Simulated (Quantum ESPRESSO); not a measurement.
## Ru (P6_3/mmc): phonons against volume

Wanted: mode Grüneisen parameters of Ru and a free-energy fit over volumes.

Measurements to reproduce:
- volume expansion coefficient 22 1e-6/K near room temperature (given in “Thermal equation of state of ruthenium characterized by resistively heated diamond anvil cell”, 2019, pmc:6783540)

Method: DFT PBEsol, scalar-relativistic, plane waves, GBRV ultrasoft pseudopotentials, in Quantum ESPRESSO 7.5.

**1. Set-up**

It takes space group P6_3/mmc (No. 194, hexagonal). The conventional cell has a = 2.706 Å, b = 2.706 Å, c = 4.282 Å, α = 90.00°, β = 90.00°, γ = 120.00°. Ru has 12 Ru at 2.65 to 2.71 Å nearest.

**2. Probe on a coarse mesh**

Before spending time, one coarse run tells the gap and the pressure of the starting cell.

File probe.in:

```
&CONTROL
  calculation = 'scf'
  prefix      = 'x'
  outdir      = './tmp'
  pseudo_dir  = './pseudo'
  tprnfor     = .true.
  tstress     = .true.
  verbosity   = 'high'
/
&SYSTEM
  ibrav       = 0
  nat         = 2
  ntyp        = 1
  ecutwfc     = 40.0
  ecutrho     = 240.0
  occupations = 'smearing'
  smearing    = 'gaussian'
  degauss     = 0.01
/
&ELECTRONS
  conv_thr         = 1.0d-07
  mixing_beta      = 0.7
  electron_maxstep = 100
/
ATOMIC_SPECIES
 Ru    101.0700  Ru.upf
CELL_PARAMETERS angstrom
     2.705800000    0.000000000    0.000000000
    -1.352900000    2.343291538    0.000000000
     0.000000000    0.000000000    4.281900000
ATOMIC_POSITIONS crystal
 Ru     0.333333333   0.666666667   0.250000000
 Ru     0.666666667   0.333333333   0.750000000
K_POINTS automatic
 9 9 4 0 0 0
```

Started as:

```sh
$ OMP_NUM_THREADS=1 mpirun -n 8 pw.x -nk 8 -in probe.in > probe.out
```

Log:

```text
Program PWSCF v.7.5

     This program is part of the open-source Quantum ESPRESSO suite
     for quantum simulation of materials; please cite
         "P. Giannozzi et al., J. Phys.:Condens. Matter 21 395502 (2009);
         "P. Giannozzi et al., J. Phys.:Condens. Matter 29 465901 (2017);
         "P. Giannozzi et al., J. Chem. Phys. 152 154105 (2020);
     in publications or presentations arising from this work. More details at

     Message from routine setup:
     using ibrav=0 with symmetry is DISCOURAGED, use correct ibrav instead

     G-vector sticks info
     --------------------
     sticks:   dense  smooth     PW     G-vecs:    dense   smooth      PW
     Sum         433     295     91                11511     6279    1141

     Using Slab Decomposition

     bravais-lattice index     =            0
     lattice parameter (alat)  =       5.1132  a.u.
     unit-cell volume          =     183.2125 (a.u.)^3
     number of atoms/cell      =            2
     number of atomic types    =            1
     number of electrons       =        32.00
     number of Kohn-Sham states=           20
     kinetic-energy cutoff     =      40.0000  Ry
     charge density cutoff     =     240.0000  Ry
     scf convergence threshold =      1.0E-07
     mixing beta               =       0.7000
     number of iterations used =            8  plain     mixing
     Exchange-correlation= SLA  PW   PSX  PSC
                           (   1   4  10   8   0   0   0)

     celldm(1)=   5.113221  celldm(2)=   0.000000  celldm(3)=   0.000000
     celldm(4)=   0.000000  celldm(5)=   0.000000  celldm(6)=   0.000000

     crystal axes: (cart. coord. in units of alat)
               a(1) = (   1.000000   0.000000   0.000000 )
               a(2) = (  -0.500000   0.866025   0.000000 )
               a(3) = (   0.000000   0.000000   1.582489 )

     reciprocal axes: (cart. coord. in units 2 pi/alat)
               b(1) = (  1.000000  0.577350 -0.000000 )
               b(2) = (  0.000000  1.154701  0.000000 )
               b(3) = (  0.000000 -0.000000  0.631916 )

     PseudoPot. # 1 for Ru read from file:
     ./pseudo/Ru.upf
     Pseudo is Ultrasoft + core correction, Zval = 16.0
     Using radial grid of  967 points,  6 beta functions with:
                l(1) =   0
                l(2) =   0
                l(3) =   1
                l(4) =   1
                l(5) =   2
                l(6) =   2
     Q(r) pseudized with  8 coefficients,  rinner =    1.300   1.300   1.300
                                                       1.300   1.300

     atomic species   valence    mass     pseudopotential
     Ru               16.00   101.07000     Ru( 1.00)

     24 Sym. Ops., with inversion, found (12 have fractional translation)

                                    s                        frac. trans.

      isym =  1     identity

 cryst.   s( 1) = (     1          0          0      )
                  (     0          1          0      )
                  (     0          0          1      )

 cart.    s( 1) = (  1.0000000  0.0000000  0.0000000 )
                  (  0.0000000  1.0000000  0.0000000 )
                  (  0.0000000  0.0000000  1.0000000 )

      isym =  2     180 deg rotation - cart. axis [0,0,1]

 cryst.   s( 2) = (    -1          0          0      )    f =(  0.0000000 )
                  (     0         -1          0      )       (  0.0000000 )
                  (     0          0          1      )       ( -0.5000000 )

 cart.    s( 2) = ( -1.0000000  0.0000000  0.0000000 )    f =(  0.0000000 )
                  (  0.0000000 -1.0000000  0.0000000 )       (  0.0000000 )
                  (  0.0000000  0.0000000  1.0000000 )       ( -0.7912447 )

      isym =  3     180 deg rotation - cart. axis [0,1,0]

 cryst.   s( 3) = (    -1          0          0      )    f =(  0.0000000 )
                  (     1          1          0      )       (  0.0000000 )
                  (     0          0         -1      )       ( -0.5000000 )

 cart.    s( 3) = ( -1.0000000  0.0000000  0.0000000 )    f =(  0.0000000 )
                  (  0.0000000  1.0000000  0.0000000 )       (  0.0000000 )
                  (  0.0000000  0.0000000 -1.0000000 )       ( -0.7912447 )

      isym =  4     180 deg rotation - cart. axis [1,0,0]

 cryst.   s( 4) = (     1          0          0      )
                  (    -1         -1          0      )
                  (     0          0         -1      )

 cart.    s( 4) = (  1.0000000  0.0000000  0.0000000 )
                  (  0.0000000 -1.0000000  0.0000000 )
                  (  0.0000000  0.0000000 -1.0000000 )

      isym =  5      60 deg rotation - cryst. axis [0,0,1]

 cryst.   s( 5) = (     1          1          0      )    f =(  0.0000000 )
                  (    -1          0          0      )       (  0.0000000 )
                  (     0          0          1      )       ( -0.5000000 )

 cart.    s( 5) = (  0.5000000 -0.8660254  0.0000000 )    f =(  0.0000000 )
                  (  0.8660254  0.5000000  0.0000000 )       (  0.0000000 )
                  (  0.0000000  0.0000000  1.0000000 )       ( -0.7912447 )

      isym =  6      60 deg rotation - cryst. axis [0,0,-1]

 cryst.   s( 6) = (     0         -1          0      )    f =(  0.0000000 )
                  (     1          1          0      )       ( -0.0000000 )
                  (     0          0          1      )       ( -0.5000000 )

 cart.    s( 6) = (  0.5000000  0.8660254  0.0000000 )    f =(  0.0000000 )
                  ( -0.8660254  0.5000000  0.0000000 )       ( -0.0000000 )
                  (  0.0000000  0.0000000  1.0000000 )       ( -0.7912447 )

      isym =  7     120 deg rotation - cryst. axis [0,0,1]

 cryst.   s( 7) = (     0          1          0      )
                  (    -1         -1          0      )
                  (     0          0          1      )

 cart.    s( 7) = ( -0.5000000 -0.8660254  0.0000000 )
                  (  0.8660254 -0.5000000  0.0000000 )
                  (  0.0000000  0.0000000  1.0000000 )

      isym =  8     120 deg rotation - cryst. axis [0,0,-1]

 cryst.   s( 8) = (    -1         -1          0      )
                  (     1          0          0      )
                  (     0          0          1      )

 cart.    s( 8) = ( -0.5000000  0.8660254  0.0000000 )
                  ( -0.8660254 -0.5000000  0.0000000 )
                  (  0.0000000  0.0000000  1.0000000 )

      isym =  9     180 deg rotation - cryst. axis [1,-1,0]

 cryst.   s( 9) = (     0         -1          0      )    f =(  0.0000000 )
[...]
occupation numbers
[...]
k = 0.1111 0.1925 0.0000 (   775 PWs)   bands (ev):

[...]
occupation numbers
[...]
k = 0.1111 0.1925 0.1580 (   778 PWs)   bands (ev):

[...]
k = 0.1111 0.1925-0.3160 (   772 PWs)   bands (ev):

[...]
k = 0.1111 0.3208 0.0000 (   784 PWs)   bands (ev):

[...]
k = 0.1111 0.3208 0.1580 (   785 PWs)   bands (ev):

[...]
k = 0.1111 0.3208-0.3160 (   778 PWs)   bands (ev):

[...]
k = 0.1111 0.4491 0.0000 (   785 PWs)   bands (ev):

[...]
k = 0.1111 0.4491 0.1580 (   785 PWs)   bands (ev):

[...]
k = 0.1111 0.4491-0.3160 (   790 PWs)   bands (ev):

[...]
k = 0.1111 0.5774 0.0000 (   786 PWs)   bands (ev):

[...]
k = 0.1111 0.5774 0.1580 (   789 PWs)   bands (ev):

[...]
k = 0.1111 0.5774-0.3160 (   790 PWs)   bands (ev):

[...]
k = 0.2222 0.3849 0.0000 (   777 PWs)   bands (ev):

[...]
k = 0.2222 0.3849 0.1580 (   782 PWs)   bands (ev):

[...]
occupation numbers
[...]
k = 0.2222 0.3849-0.3160 (   794 PWs)   bands (ev):

[...]
occupation numbers
[...]
k = 0.2222 0.5132 0.0000 (   783 PWs)   bands (ev):

[...]
occupation numbers
[...]
k = 0.2222 0.5132 0.1580 (   785 PWs)   bands (ev):

[...]
occupation numbers
[...]
k = 0.2222 0.5132-0.3160 (   788 PWs)   bands (ev):

[...]
25.0911  25.0911  29.8090  29.8090

     occupation numbers
[...]
0.0000   0.0000   0.0000   0.0000

          k = 0.3333 0.5774 0.0000 (   777 PWs)   bands (ev):

[...]
24.6318  25.0688  30.6085  30.7890

     occupation numbers
[...]
0.0000   0.0000   0.0000   0.0000

          k = 0.3333 0.5774 0.1580 (   777 PWs)   bands (ev):

   -49.2508 -49.2508 -19.6433 -19.6433 -19.5977 -19.3380 -19.1273 -19.1273
    18.4751  19.0769  19.0769  19.8477  20.8136  20.8136  22.3791  23.7938
    24.7644  24.7644  31.2553  31.2553

     occupation numbers
     1.0000   1.0000   1.0000   1.0000   1.0000   1.0000   1.0000   1.0000
     1.0000   1.0000   1.0000   1.0000   1.0000   1.0000   1.0000   0.4342
     0.0000   0.0000   0.0000   0.0000

          k = 0.3333 0.5774-0.3160 (   780 PWs)   bands (ev):

   -49.2507 -49.2507 -19.7370 -19.7370 -19.4691 -19.4691 -19.0279 -19.0279
    18.8926  18.8926  19.4768  19.4768  20.8806  20.8806  22.4258  22.4258
    24.8486  24.8486  32.0185  32.0185

     occupation numbers
     1.0000   1.0000   1.0000   1.0000   1.0000   1.0000   1.0000   1.0000
     1.0000   1.0000   1.0000   1.0000   1.0000   1.0000   1.0000   1.0000
     0.0000   0.0000   0.0000   0.0000

     the Fermi energy is    23.7778 ev

!    total energy              =    -388.49280196 Ry
     estimated scf accuracy    <       0.00000004 Ry
     smearing contrib. (-TS)   =      -0.00131455 Ry
     internal energy E=F+TS    =    -388.49148740 Ry

     The total energy is F=E-TS. E is the sum of the following terms:
     one-electron contribution =     -65.12695655 Ry
     hartree contribution      =      56.15167398 Ry
     xc contribution           =     -51.53179194 Ry
     ewald contribution        =    -327.98441289 Ry

     convergence has been achieved in   7 iterations

     negative rho (up, down):  1.514E-01 0.000E+00

     Forces acting on atoms (cartesian axes, Ry/au):

     atom    1 type  1   force =     0.00000000    0.00000000    0.00000000
     atom    2 type  1   force =     0.00000000    0.00000000    0.00000000
     The non-local contrib.  to forces
     atom    1 type  1   force =    -0.00000000    0.00000000    0.00000000
     atom    2 type  1   force =     0.00000000   -0.00000000    0.00000000
     The ionic contribution  to forces
     atom    1 type  1   force =     0.00000001   -0.00000000    0.00000000
     atom    2 type  1   force =    -0.00000001    0.00000000   -0.00000000
     The local contribution  to forces
     atom    1 type  1   force =     0.00000016   -0.00000009   -0.00000008
     atom    2 type  1   force =    -0.00000047    0.00000027   -0.00000008
     The core correction contribution to forces
     atom    1 type  1   force =    -0.00000000    0.00000000    0.00000000
     atom    2 type  1   force =     0.00000001   -0.00000001    0.00000000
     The Hubbard contrib.    to forces
     atom    1 type  1   force =     0.00000000    0.00000000    0.00000000
     atom    2 type  1   force =     0.00000000    0.00000000    0.00000000
     The SCF correction term to forces
     atom    1 type  1   force =     0.00000000   -0.00000000   -0.00000000
     atom    2 type  1   force =    -0.00000000    0.00000000   -0.00000000

     Total force =     0.000000     Total SCF correction =     0.000000

     Computing stress (Cartesian axis) and pressure

     negative rho (up, down):  1.514E-01 0.000E+00
          total   stress  (Ry/bohr**3)                   (kbar)     P=      -64.06
  -0.00037209   0.00000000   0.00000000          -54.74        0.00        0.00
   0.00000000  -0.00037209   0.00000000            0.00      -54.74        0.00
   0.00000000   0.00000000  -0.00056222            0.00        0.00      -82.70

     kinetic stress (kbar)  61301.98     -0.00      0.00
                               -0.00  61301.98      0.00
                                0.00      0.00  61162.90

     local   stress (kbar) -40111.72     -0.00     -0.00
                               -0.00 -40111.72      0.00
                               -0.00      0.00 -44966.45

     nonloc. stress (kbar)  65689.53      0.00     -0.00
                                0.00  65689.53      0.00
                               -0.00      0.00  65543.45

     hartree stress (kbar)  14482.16      0.00      0.00
                                0.00  14482.16      0.00
                                0.00      0.00  16121.01

     exc-cor stress (kbar)  -2695.65     -0.00      0.00
                               -0.00  -2695.65     -0.00
                                0.00     -0.00  -2693.68

     corecor stress (kbar)  -9783.04      0.00     -0.00
                                0.00  -9783.04      0.00
                               -0.00      0.00  -9780.54

     ewald   stress (kbar) -88938.00      0.00     -0.00
                                0.00 -88938.00      0.00
                               -0.00      0.00 -85469.40

     hubbard stress (kbar)      0.00      0.00      0.00
                                0.00      0.00      0.00
                                0.00      0.00      0.00

     DFT-D   stress (kbar)      0.00      0.00      0.00
[...]
XDM     stress (kbar)      0.00      0.00      0.00
[...]
dft-nl  stress (kbar)      0.00      0.00      0.00
                                0.00      0.00      0.00
                                0.00      0.00      0.00

     TS-vdW  stress (kbar)      0.00      0.00      0.00
                                0.00      0.00      0.00
                                0.00      0.00      0.00

     MDB     stress (kbar)      0.00      0.00      0.00
                                0.00      0.00      0.00
                                0.00      0.00      0.00

     3D-RISM stress (kbar)      0.00      0.00      0.00
                                0.00      0.00      0.00
                                0.00      0.00      0.00

     Writing all to output data dir ./tmp/x.save/ :
     XML data file, charge density, pseudopotentials, collected wavefunctions

   JOB DONE.
```

Wall time 3.2 s (8 MPI ranks of Intel Xeon 6975P-C (Granite Rapids), shared host); 17 s of CPU time.

Numbers from this step:

* volume per atom: 13.57 Å³
* pressure: -6.406 GPa
* gap on the k-mesh: 0 eV

The start is under -6.4 GPa at this level and looks like a metal on this mesh.

(Part 1 of 7 ends here.)

[Logs are printed without paths, hosts, clocks, repeated set-up lines and the standing remarks that a program may print on its own settings, such as how far it seeks lower states.]

[Hosts, paths, dates, database ids (printed as entryN), source tags and the programs' standing remarks are cut or masked in the printed files.]

[A step with changed settings may run another functional than the one named; its input shows which.]

[Pressures of single members of a volume series are the stress at the run's cutoff; with an incomplete basis they can lie off −dE/dV of the same runs, and they are not shown converged.]
